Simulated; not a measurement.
# IrO2 (P4_2/mnm): mode 15 B2g against volume, fitted and tested on a withheld row

System: IrO2 (P4_2/mnm), 4 O and 2 Ir in the cell. From the study “IrO2 (P4_2/mnm): zone-centre modes under pressure”.

Method: DFT LDA, scalar-relativistic, plane waves, PAW; PAW set soft_1. Settings shared by all rows: cutoff 420 eV. These are harmonic frequencies at zero temperature: anharmonic shifts, linewidths and thermal expansion are left out. Spin-orbit coupling is left out, which can matter for the heavy elements here. The PAW files were made for PBE; the program adapts parts of them to the functional of the run, but their partial waves stay those of PBE, an approximation that was not tested in this session. Only the zone centre was solved, so an instability at another wavevector cannot show here.

Each mode is tracked from rest by its pattern, and modes that stay within 0.3 cm⁻¹ of each other stand once; the 10 lowest of 11 levels; shape and atoms are relaxed in each cell where symmetry leaves them free; all runs use 8×8×12 k points and Methfessel-Paxton smearing of 0.2 eV.

Computed values, one withheld:

| volume (Å³/atom) | mode 15 B2g (cm⁻¹) |
| --- | --- |
| 9.2427 | ? |
| 9.4481 | 894.9 |
| 9.6535 | 859.7 |
| 9.8589 | 825.8 |
| 10.064 | 793.1 |
| 10.167 | 777.1 |
| 10.27 | 761.5 |
| 10.475 | 731.0 |
| 10.68 | 701.5 |
| 10.886 | 673.0 |

**Question.** Fit the rows given and predict the mode 15 B2g at volume = 9.2427 Å³/atom.

**Law.** A mode obeys ln ω = const − γ ln V where its Grüneisen parameter γ is constant; over this range γ drifts, so a cubic in u = ln(V/10.167) is fitted. In symbols, ln ω = c0 + c1 u + c2 u² + c3 u³, with mode 15 B2g in cm⁻¹.

**Fit.** Least squares on 9 rows gives c0 = 6.6556, c1 = -2.0126, c2 = -1.2973 and c3 = -1.1685.

| volume (Å³/atom) | ln ω | computed | fit | computed − fit |
| --- | --- | --- | --- | --- |
| 9.4481 | 6.7967 | 894.9 | 894.87 | 0.03 |
| 9.6535 | 6.7566 | 859.7 | 859.70 | 0.00 |
| 9.8589 | 6.7164 | 825.8 | 825.79 | 0.01 |
| 10.064 | 6.6759 | 793.1 | 793.11 | -0.01 |
| 10.167 | 6.6556 | 777.1 | 777.12 | -0.02 |
| 10.27 | 6.6353 | 761.5 | 761.42 | 0.08 |
| 10.475 | 6.5944 | 731.0 | 730.95 | 0.05 |
| 10.68 | 6.5532 | 701.5 | 701.52 | -0.02 |
| 10.886 | 6.5117 | 673.0 | 672.93 | 0.07 |

At u = 0 the slope gives γ = −c1 = 2.01, and γ changes by −2 c2 = 2.59 per unit of ln V.

**Prediction.** At volume = 9.2427 Å³/atom, the fit gives ln ω = 6.8367, so the law predicts 931.37 cm⁻¹. The computed value is 931.4 cm⁻¹, within one unit of its last digit of the prediction. The row lies beyond the fitted rows, so this is an extrapolation.

Measured cost of this study's runs, whether or not they are used above (LDA, IrO2, 6 atoms, cutoff 420 eV), all on 8 threads of AMD EPYC 7B13 (Zen 3), shared host:

| run | k-mesh | runs | wall time |
| --- | --- | --- | --- |
| cell relaxation | 4×4×6 | 1 | 2.2 s |
| cell relaxation | 8×8×12 | 11 | 4.1 to 11 s each |
| DFPT phonons | 8×8×12 | 10 | 29 to 38 s each |

[Hosts, paths, dates, database ids (printed as entryN), source tags and the programs' standing remarks are cut or masked in the printed files.]
